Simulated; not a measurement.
## SnO (Romarchite, P4/nmm): pressure against volume, fitted and tested on a withheld row

System: SnO (Romarchite, P4/nmm), 2 O and 2 Sn in the cell. From the study “Phonons of SnO (Romarchite, P4/nmm) against volume”.

Method: DFT PBEsol+D3(BJ), scalar-relativistic, plane waves, PAW; PAW set soft_1. Settings shared by all rows: cutoff 420 eV. Spin-orbit coupling is left out, which can matter for the heavy elements here. The PAW files were made for PBE; the program adapts parts of them to the functional of the run, but their partial waves stay those of PBE, an approximation that was not tested in this session. Only the zone centre was solved, so an instability at another wavevector cannot show here.

Each row is one cell with its response, relaxed at fixed volume as far as symmetry leaves anything free; energies are extrapolated to zero smearing, and E0 is that at rest; shape and atoms are relaxed in each cell where symmetry leaves them free; all runs use 12×12×12 k points and Methfessel-Paxton smearing of 0.2 eV.

Computed values, one withheld:

```
volume (Å³/atom)  pressure (GPa)
          14.576           7.137
            14.9           5.221
          15.223           3.554
          15.547               ?
          15.871           0.955
          16.033           0.449
          16.195          -0.007
          16.519          -0.806
          16.843          -1.496
          17.167          -2.088
```

Q: Choose a law, fit it, and give the withheld pressure (volume = 15.547 Å³/atom).

**Law.** The bulk modulus is B = −dP/d ln V, and it changes with volume, so the pressure is fitted as a parabola in u = ln(V/16.033). In symbols, P = c0 + c1 u + c2 u², with pressure in GPa.

**Fit.** Least squares on 9 rows gives c0 = 0.45234, c1 = -50.2765 and c2 = 204.37.

```
volume (Å³/atom)          u  computed      fit  computed − fit
          14.576  -0.095273     7.137   7.0974          0.0396
            14.9  -0.073288     5.221   5.2347         -0.0137
          15.223  -0.051842     3.554   3.6080         -0.0540
          15.871  -0.010156     0.955   0.9840         -0.0290
          16.033          0     0.449   0.4523         -0.0033
          16.195   0.010053    -0.007  -0.0325          0.0255
          16.519   0.029862    -0.806  -0.8668          0.0608
          16.843   0.049286    -1.496  -1.5292          0.0332
          17.167    0.06834    -2.088  -2.0291         -0.0589
```

At V = 16.033, where u = 0, the slope gives B = −dP/d ln V = 50.3 GPa. The fit crosses zero pressure at u = 0.00935, V = 16.18 Å³/atom.

**Prediction.** At volume = 15.547 Å³/atom, u = -0.030781, so the law predicts 2.1936 GPa. The computed value is 2.128 GPa, 0.0656 below the prediction (3.0 % of it). The row lies between fitted rows, so this is an interpolation. The miss is 1.6 times the rms residual of the fit, 0.0401.

Wall times in the study that this comes from, which may hold more runs than are used here (PBEsol+D3(BJ), SnO, 4 atoms, cutoff 420 eV), all on 4 threads of Arm Neoverse N1, shared host:

| run | k-mesh | runs | wall time |
| --- | --- | --- | --- |
| cell relaxation | 12×12×10 | 1 | 70 s |
| cell relaxation | 12×12×12 | 10 | 33 to 61 s each |
| DFPT phonons | 12×12×12 | 10 | 1.9 to 2.1 min each |

[Logs are printed without paths, hosts, clocks, repeated set-up lines and the standing remarks that a program may print on its own settings, such as how far it seeks lower states.]

[Hosts, paths, dates, database ids (printed as entryN), source tags and the programs' standing remarks are cut or masked in the printed files.]
